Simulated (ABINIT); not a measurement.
# Diamond (Fd-3m, 2 atoms a cell): G0W0 in ABINIT against the k mesh, part 2 of 2

Aim: move the k mesh of a G0W0 run on Diamond (Fd-3m, 2 atoms a cell) over a wide range.

ABINIT 10.8.3; LDA and many-body steps on it, plane waves. Known limits of the many-body steps: not at the basis limit; coarse k mesh.

So far. Step 5 (Empty states on the mesh, 10×10×10 mesh, 30 bands): On this mesh the gap is 4.179 eV. Step 6 (Screening, 4×4×4 mesh, 22 bands, screening to 130.6 eV): Local fields lower ε∞ by 6 %. On a Γ-centred mesh this coarse the value itself is usually too large, while a short band sum pulls it down.

**8. Screening, 6×6×6 mesh, 22 bands, screening to 130.6 eV**

This step: RPA screening on LDA, plane waves, norm-conserving pseudopotentials.

Contents of run.abi:

```
acell 3*1.0 Angstrom
rprim 
  -0.000000000000 1.783370000000 1.783370000000
  1.783370000000 -0.000000000000 1.783370000000
  1.783370000000 1.783370000000 0.000000000000
ntypat 1
znucl 6
natom 2
typat 1 1
xred 
  -0.000000000000 0.000000000000 0.000000000000
  0.250000000000 0.250000000000 0.250000000000
pp_dirpath "pseudos"
pseudos "C.upf"
ecut 37
ngkpt 6 6 6
nshiftk 1
shiftk 0 0 0
kptopt 1
chksymbreak 0
istwfk *1
occopt 1
irdwfk 1
optdriver 3
nband 22
ecuteps 4.8
inclvkb 2
awtr 1
symchi 1
indata_prefix "in"
outdata_prefix "out"
tmpdata_prefix "tmp"
```

Run with:

```sh
OMP_NUM_THREADS=1 mpirun -n 4 abinit run.abi > log
```

Output:

```text
.Version 10.8.3 of ABINIT. v10.8.2 released Aug 2026.

 Symmetries : space group Fd -3 m (#227); Bravais cF (face-center cubic)
[... echo of the input left out ...]
== DATASET  1 ==================================================================
-   mpi_nproc: 4, omp_nthreads: 1 (-1 if OMP is not activated)

--- !DatasetInfo
iteration_state: {dtset: 1, }
dimensions: {natom: 2, nkpt: 16, mband: 22, nsppol: 1, nspinor: 1, nspden: 1, mpw: 869, }
cutoff_energies: {ecut:  37.0, pawecutdg:  -1.0, }
electrons: {nelect:   8.00000000E+00, charge:   0.00000000E+00, occopt:   1.00000000E+00, tsmear:   1.00000000E-02, }

 SCREENING: Calculation of the susceptibility and dielectric matrices

 Based on a program developped by R.W. Godby, V. Olevano, G. Onida, and L. Reining.
 Incorporated in ABINIT by V. Olevano, G.-M. Rignanese, and M. Torrent.
.Using double precision arithmetic ; gwpc =  8

[... cell and pseudopotentials left out ...]
--------------------------------------------------------------------------------

 ==== K-mesh for the wavefunctions ====
 Number of points in the irreducible wedge :    16
[... list of points left out ...]
 Together with 48 symmetry operations and time-reversal symmetry
 yields   216 points in the full Brillouin Zone.

 ==== Q-mesh for the screening function ====
 Number of points in the irreducible wedge :    16
[... list of points left out ...]
 Together with 48 symmetry operations and time-reversal symmetry
 yields   216 points in the full Brillouin Zone.

 setmesh: FFT mesh size selected  =    20x   20x   20
          total number of points  =         8000

 vcoul_init : cutoff-mode = AUXILIARY_FUNCTION
 q-points for optical limit:   1
     1)      0.000010    0.000020    0.000030

- screening: taking advantage of time-reversal symmetry
- Maximum band index for partially occupied states nbvw = 4
- Remaining bands to be divided among processors   nbcw = 18
- Number of bands treated by each node ~4

 Number of electrons calculated from density =    8.0000; Expected =    8.0000
 average of density, n =  0.104505
 r_s =    1.3170
 omega_plasma =   31.1835 [eV]

 calculating chi0 at frequencies [eV] :
  1    0.000000E+00    0.000000E+00
  2    0.000000E+00    3.118352E+01

--------------------------------------------------------------------------------
  q-point number  1        q = ( 0.000000, 0.000000, 0.000000) [r.l.u.]
--------------------------------------------------------------------------------
[... chi0 elements left out ...]
 For q-point:  0.000010 0.000020 0.000030
  dielectric constant =   5.8400
  dielectric constant without local fields =   6.2193

  Average fulfillment of the sum rule on Im[epsilon] for q-point    1 :     50.40  [%]
[... wings left out ...]
  q-point number  2        q = ( 0.166667, 0.000000, 0.000000) [r.l.u.]
--------------------------------------------------------------------------------
[... chi0 elements left out ...]
  Average fulfillment of the sum rule on Im[epsilon] for q-point    2 :     87.19  [%]

 [... 14 further q-points ...]
```

Wall time 6.5 s (4 MPI ranks of Arm Neoverse N1, shared host); peak memory 0.34 GiB; 26 s of CPU time.

Numbers from this step:

```
ε∞ with local fields, on this mesh, along the program's q direction : 5.84
the same without local fields                                       : 6.219
plasma frequency                                                    : 31.18 eV
plane waves in the screening matrix                                 : 51
```

**9. 6×6×6**

The self-energy is evaluated for the states that the input lists, and the levels follow from it, in one-shot runs by the linearised quasiparticle equation.

This step: G0W0 on LDA, plane waves, norm-conserving pseudopotentials.

Edit run.abi of step 8 so:

```diff
@@ -23,8 +23,17 @@
 irdwfk 1
-optdriver 3
+optdriver 4
 nband 22
+gwcalctyp 0
+ecutsigx 37
+symsigma 1
+nkptgw 2
+kptgw 
+  0.0000000000 0.0000000000 0.0000000000
+  0.3333333333 0.3333333333 0.0000000000
+bdgw 
+  2 7
+  3 6
 ecuteps 4.8
-inclvkb 2
-awtr 1
-symchi 1
+irdscr 1
+ppmodel 1
 indata_prefix "in"
```

Output:

```text
.Version 10.8.3 of ABINIT. v10.8.2 released Aug 2026.

 Symmetries : space group Fd -3 m (#227); Bravais cF (face-center cubic)
[... echo of the input left out ...]
== DATASET  1 ==================================================================
-   mpi_nproc: 4, omp_nthreads: 1 (-1 if OMP is not activated)

--- !DatasetInfo
iteration_state: {dtset: 1, }
dimensions: {natom: 2, nkpt: 16, mband: 22, nsppol: 1, nspinor: 1, nspden: 1, mpw: 869, }
cutoff_energies: {ecut:  37.0, pawecutdg:  -1.0, }
electrons: {nelect:   8.00000000E+00, charge:   0.00000000E+00, occopt:   1.00000000E+00, tsmear:   1.00000000E-02, }

 SIGMA: Calculation of the GW corrections

 Based on a program developped by R.W. Godby, V. Olevano, G. Onida, and L. Reining.
 Incorporated in ABINIT by V. Olevano, G.-M. Rignanese, and M. Torrent.
.Using double precision arithmetic ; gwpc =  8

[... cell and pseudopotentials left out ...]
--------------------------------------------------------------------------------

 ==== K-mesh for the wavefunctions ====
 Number of points in the irreducible wedge :    16
[... list of points left out ...]
 Together with 48 symmetry operations and time-reversal symmetry
 yields   216 points in the full Brillouin Zone.

 ==== Q-mesh for screening function ====
 Number of points in the irreducible wedge :    16
[... list of points left out ...]
 Together with 48 symmetry operations and time-reversal symmetry
 yields   216 points in the full Brillouin Zone.

 vcoul_init : cutoff-mode = AUXILIARY_FUNCTION
 q-points for optical limit:   1
     1)      0.000010    0.000020    0.000030
 setmesh: FFT mesh size selected  =    32x   32x   32
          total number of points  =        32768

 Number of electrons calculated from density =    8.0000; Expected =    8.0000
[...]
number of omega for Sigma on real axis              0
 max omega for Sigma on real axis  [eV]           0.00
 zcut for avoiding poles [eV]                     0.10

 EPSILON^-1 parameters (SCR file):
 dimension of the eps^-1 matrix on file             51
 dimension of the eps^-1 matrix used                51
 number of plane-waves for wavefunctions           869
 number of bands                                    22
 number of q-points in IBZ                          16
 number of frequencies                               2
 number of real frequencies                          1
 number of imag frequencies                          1

 matrix elements of self-energy operator (all in [eV])

 Perturbative Calculation

--- !SelfEnergy_ee
iteration_state: {dtset: 1, }
kpoint     : [   0.000,    0.000,    0.000, ]
spin       : 1
KS_gap     :    5.561
QP_gap     :    7.332
Delta_QP_KS:    1.772
data: !SigmaeeData |
     Band     E0 <VxcDFT>   SigX SigC(E0)      Z dSigC/dE  Sig(E)    E-E0       E
        2  10.035 -16.825 -19.311   2.258   0.833  -0.200 -17.015  -0.190   9.845
        3  10.035 -16.825 -19.311   2.258   0.833  -0.200 -17.015  -0.190   9.845
        4  10.035 -16.825 -19.311   2.258   0.833  -0.200 -17.015  -0.190   9.845
[...]
--- !SelfEnergy_ee
iteration_state: {dtset: 1, }
kpoint     : [   0.333,    0.333,    0.000, ]
spin       : 1
KS_gap     :    9.488
QP_gap     :   11.255
Delta_QP_KS:    1.766
data: !SigmaeeData |
     Band     E0 <VxcDFT>   SigX SigC(E0)      Z dSigC/dE  Sig(E)    E-E0       E
[...]
5  14.197 -14.412  -8.811  -4.203   0.843  -0.186 -13.233   1.179  15.376
        6  17.756 -13.422  -7.015  -4.925   0.844  -0.185 -12.172   1.251  19.007

== END DATASET(S) ==============================================================
================================================================================

 -outvars: echo values of variables after computation  --------
           etotal      0.0000000000E+00
            nband          22
             nkpt          16
          spgroup         227
 [... the other variables as echoed above ...]

 Calculation completed.
```

The job ended after 2.7 s (4 MPI ranks; peak memory 0.12 GiB).

This step gave:

```yaml
g0w0_gap_on_the_points_computed: 5.531 eV
starting_gap_on_the_mesh: 4.162 eV
k_of_the_valence_top: 0, 0, 0
k_of_the_conduction_bottom: 0.3333, 0.3333, 0
z_at_the_valence_top: 0.833
z_at_the_conduction_bottom: 0.843
least_direct_g0w0_gap_on_the_computed_points: 7.332 eV
```

The gap on the mesh goes from 4.16 eV to 5.53 eV, a correction of +1.37 eV.

**10. Screening, 8×8×8 mesh, 22 bands, screening to 130.6 eV**

This step: RPA screening on LDA, plane waves, norm-conserving pseudopotentials.

Edit run.abi of step 9 so:

```diff
@@ -15,3 +15,3 @@
 ecut 37
-ngkpt 6 6 6
+ngkpt 8 8 8
 nshiftk 1
@@ -23,17 +23,8 @@
 irdwfk 1
-optdriver 4
+optdriver 3
 nband 22
-gwcalctyp 0
-ecutsigx 37
-symsigma 1
-nkptgw 2
-kptgw 
-  0.0000000000 0.0000000000 0.0000000000
-  0.3333333333 0.3333333333 0.0000000000
-bdgw 
-  2 7
-  3 6
 ecuteps 4.8
-irdscr 1
-ppmodel 1
+inclvkb 2
+awtr 1
+symchi 1
 indata_prefix "in"
```

Output:

```text
.Version 10.8.3 of ABINIT. v10.8.2 released Aug 2026.

 Symmetries : space group Fd -3 m (#227); Bravais cF (face-center cubic)
[... echo of the input left out ...]
== DATASET  1 ==================================================================
-   mpi_nproc: 4, omp_nthreads: 1 (-1 if OMP is not activated)

--- !DatasetInfo
iteration_state: {dtset: 1, }
dimensions: {natom: 2, nkpt: 29, mband: 22, nsppol: 1, nspinor: 1, nspden: 1, mpw: 869, }
cutoff_energies: {ecut:  37.0, pawecutdg:  -1.0, }
[...]
--------------------------------------------------------------------------------
[... chi0 elements left out ...]
 For q-point:  0.000010 0.000020 0.000030
  dielectric constant =   5.6113
  dielectric constant without local fields =   5.9814

  Average fulfillment of the sum rule on Im[epsilon] for q-point    1 :     50.49  [%]
[... wings left out ...]
  q-point number  2        q = ( 0.125000, 0.000000, 0.000000) [r.l.u.]
--------------------------------------------------------------------------------
[... chi0 elements left out ...]
  Average fulfillment of the sum rule on Im[epsilon] for q-point    2 :     89.39  [%]

 [... 27 further q-points ...]
```

The job ended after 24 s (4 MPI ranks; peak memory 0.45 GiB).

Numbers from this step:

* ε∞ with local fields, on this mesh, along the program's q direction: 5.611
* the same without local fields: 5.981
* plasma frequency: 31.18 eV
* plane waves in the screening matrix: 51

**11. 8×8×8**

This step: G0W0 on LDA, plane waves, norm-conserving pseudopotentials.

Edit run.abi of step 10 so:

```diff
@@ -23,8 +23,17 @@
 irdwfk 1
-optdriver 3
+optdriver 4
 nband 22
+gwcalctyp 0
+ecutsigx 37
+symsigma 1
+nkptgw 2
+kptgw 
+  0.0000000000 0.0000000000 0.0000000000
+  0.3750000000 0.3750000000 0.0000000000
+bdgw 
+  2 7
+  3 6
 ecuteps 4.8
-inclvkb 2
-awtr 1
-symchi 1
+irdscr 1
+ppmodel 1
 indata_prefix "in"
```

Output:

```text
.Version 10.8.3 of ABINIT. v10.8.2 released Aug 2026.

 Symmetries : space group Fd -3 m (#227); Bravais cF (face-center cubic)
[... echo of the input left out ...]
== DATASET  1 ==================================================================
-   mpi_nproc: 4, omp_nthreads: 1 (-1 if OMP is not activated)

--- !DatasetInfo
iteration_state: {dtset: 1, }
dimensions: {natom: 2, nkpt: 29, mband: 22, nsppol: 1, nspinor: 1, nspden: 1, mpw: 869, }
cutoff_energies: {ecut:  37.0, pawecutdg:  -1.0, }
[...]
Band     E0 <VxcDFT>   SigX SigC(E0)      Z dSigC/dE  Sig(E)    E-E0       E
[...]
5  14.178 -14.242  -8.696  -4.189   0.845  -0.184 -13.096   1.146  15.323
        6  16.746 -13.442  -7.296  -4.721   0.846  -0.182 -12.237   1.205  17.951

== END DATASET(S) ==============================================================
================================================================================

 -outvars: echo values of variables after computation  --------
           etotal      0.0000000000E+00
            nband          22
             nkpt          29
          spgroup         227
 [... the other variables as echoed above ...]

 Calculation completed.
```

Elapsed: 3.9 s, on 4 MPI ranks; peak memory 0.42 GiB.

Numbers from this step:

```
G0W0 gap on the points computed              : 5.483 eV
starting gap on the mesh                     : 4.142 eV
k of the valence top                         : 0, 0, 0
k of the conduction bottom                   : 0.375, 0.375, 0
least direct G0W0 gap on the computed points : 7.330 eV
```

Against the run before, the gap moves by −0.048 eV.

**12. Screening, 10×10×10 mesh, 22 bands, screening to 130.6 eV**

This step: RPA screening on LDA, plane waves, norm-conserving pseudopotentials.

Edit run.abi of step 11 so:

```diff
@@ -15,3 +15,3 @@
 ecut 37
-ngkpt 8 8 8
+ngkpt 10 10 10
 nshiftk 1
@@ -23,17 +23,8 @@
 irdwfk 1
-optdriver 4
+optdriver 3
 nband 22
-gwcalctyp 0
-ecutsigx 37
-symsigma 1
-nkptgw 2
-kptgw 
-  0.0000000000 0.0000000000 0.0000000000
-  0.3750000000 0.3750000000 0.0000000000
-bdgw 
-  2 7
-  3 6
 ecuteps 4.8
-irdscr 1
-ppmodel 1
+inclvkb 2
+awtr 1
+symchi 1
 indata_prefix "in"
```

Output:

```text
.Version 10.8.3 of ABINIT. v10.8.2 released Aug 2026.

 Symmetries : space group Fd -3 m (#227); Bravais cF (face-center cubic)
[... echo of the input left out ...]
== DATASET  1 ==================================================================
-   mpi_nproc: 4, omp_nthreads: 1 (-1 if OMP is not activated)

--- !DatasetInfo
iteration_state: {dtset: 1, }
dimensions: {natom: 2, nkpt: 47, mband: 22, nsppol: 1, nspinor: 1, nspden: 1, mpw: 869, }
cutoff_energies: {ecut:  37.0, pawecutdg:  -1.0, }
[...]
--------------------------------------------------------------------------------
[... chi0 elements left out ...]
 For q-point:  0.000010 0.000020 0.000030
  dielectric constant =   5.5678
  dielectric constant without local fields =   5.9363

  Average fulfillment of the sum rule on Im[epsilon] for q-point    1 :     50.42  [%]
[... wings left out ...]
  q-point number  2        q = ( 0.100000, 0.000000, 0.000000) [r.l.u.]
--------------------------------------------------------------------------------
[... chi0 elements left out ...]
  Average fulfillment of the sum rule on Im[epsilon] for q-point    2 :     90.48  [%]

 [... 45 further q-points ...]
```

Run time: 80 s. Hardware: 4 MPI ranks; peak memory 0.65 GiB.

Numbers from this step:

* ε∞ with local fields, on this mesh, along the program's q direction: 5.568
* the same without local fields: 5.936
* plasma frequency: 31.18 eV
* plane waves in the screening matrix: 51

**13. 10×10×10**

This step: G0W0 on LDA, plane waves, norm-conserving pseudopotentials.

Edit run.abi of step 12 so:

```diff
@@ -23,8 +23,17 @@
 irdwfk 1
-optdriver 3
+optdriver 4
 nband 22
+gwcalctyp 0
+ecutsigx 37
+symsigma 1
+nkptgw 2
+kptgw 
+  0.0000000000 0.0000000000 0.0000000000
+  0.4000000000 0.4000000000 0.0000000000
+bdgw 
+  2 7
+  3 6
 ecuteps 4.8
-inclvkb 2
-awtr 1
-symchi 1
+irdscr 1
+ppmodel 1
 indata_prefix "in"
```

Output:

```text
.Version 10.8.3 of ABINIT. v10.8.2 released Aug 2026.

 Symmetries : space group Fd -3 m (#227); Bravais cF (face-center cubic)
[... echo of the input left out ...]
== DATASET  1 ==================================================================
-   mpi_nproc: 4, omp_nthreads: 1 (-1 if OMP is not activated)

--- !DatasetInfo
iteration_state: {dtset: 1, }
dimensions: {natom: 2, nkpt: 47, mband: 22, nsppol: 1, nspinor: 1, nspden: 1, mpw: 869, }
cutoff_energies: {ecut:  37.0, pawecutdg:  -1.0, }
[...]
Band     E0 <VxcDFT>   SigX SigC(E0)      Z dSigC/dE  Sig(E)    E-E0       E
[...]
5  14.214 -14.142  -8.603  -4.202   0.845  -0.183 -13.012   1.131  15.345
        6  16.230 -13.483  -7.468  -4.623   0.847  -0.181 -12.304   1.179  17.409

== END DATASET(S) ==============================================================
================================================================================

 -outvars: echo values of variables after computation  --------
           etotal      0.0000000000E+00
            nband          22
             nkpt          47
          spgroup         227
 [... the other variables as echoed above ...]

 Calculation completed.
```

It took 6 s on 4 MPI ranks; peak memory 0.88 GiB; 24 s of CPU time.

This step gave:

```
G0W0 gap on the points computed              : 5.504 eV
starting gap on the mesh                     : 4.179 eV
k of the valence top                         : 0, 0, 0
k of the conduction bottom                   : 0.4, 0.4, 0
least direct G0W0 gap on the computed points : 7.327 eV
```

Against the run before, the gap moves by +0.021 eV.

**14. Side by side**

Times are wall times on 4 MPI ranks of Arm Neoverse N1, shared host, good to a factor of about two. A run's time includes the screening step that it read.

```tsv
run	mesh	bands	screening cutoff (eV)	DFT gap (eV)	gap on the mesh (eV)	direct (eV)	ε∞ used	time
4×4×4	4×4×4	22	130.6	4.444	5.860	7.288	7.02	4.5 s
6×6×6	6×6×6	22	130.6	4.162	5.531	7.332	5.84	9.2 s
8×8×8	8×8×8	22	130.6	4.142	5.483	7.330	5.61	27 s
10×10×10	10×10×10	22	130.6	4.179	5.504	7.327	5.57	86 s
```

**15. What came out**

```yaml
4x4x4: 5.860 eV
6x6x6: 5.531 eV
8x8x8: 5.483 eV
10x10x10: 5.504 eV
known_limits: not at the basis limit; coarse k mesh
```

What this shows: The setting moved: k mesh. From 4×4×4 to 10×10×10 the gap moves by −0.36 eV, for 19 times the time, not steadily: it passes through 5.48 eV. The last step still moves it by +0.021 eV. Bands and screening cutoff are coupled, so a series along one setting does not show full convergence. Bands and cutoff are finite, so the gap is not at the basis limit. The miss can reach some tenths of an eV and take either sign; the mesh is an error of its own. In the G0W0 runs levels were corrected at 2 k points alone, so a gap called «on the mesh» is the least over those, and an edge elsewhere would be missed. The 4×4×4 mesh is coarse for this cell, which bears on the long-range parts of exchange and screening.

[Paths, hosts, dates, memory and timing lines, banners, echoed tables and standing remarks are left out of the program output.]

[Logs are printed without paths, hosts, clocks, repeated set-up lines and the standing remarks that a program may print on its own settings, such as how far it seeks lower states.]

[Runs of the session that timed out or met a known fault of the program may be left out.]

[Hosts, paths, dates, database ids (printed as entryN), source tags and the programs' standing remarks are cut or masked in the printed files.]

[G0W0 gaps are taken among the corrected bands and points alone; a level outside them can change the order at an edge.]

[Where the unnamed code stands beside ABINIT at settings called matched, ABINIT's density can come from a denser mesh and the files from another edition; pairs whose starting gaps differed by over 0.03 eV were left out, so agreement reads better than it is.]
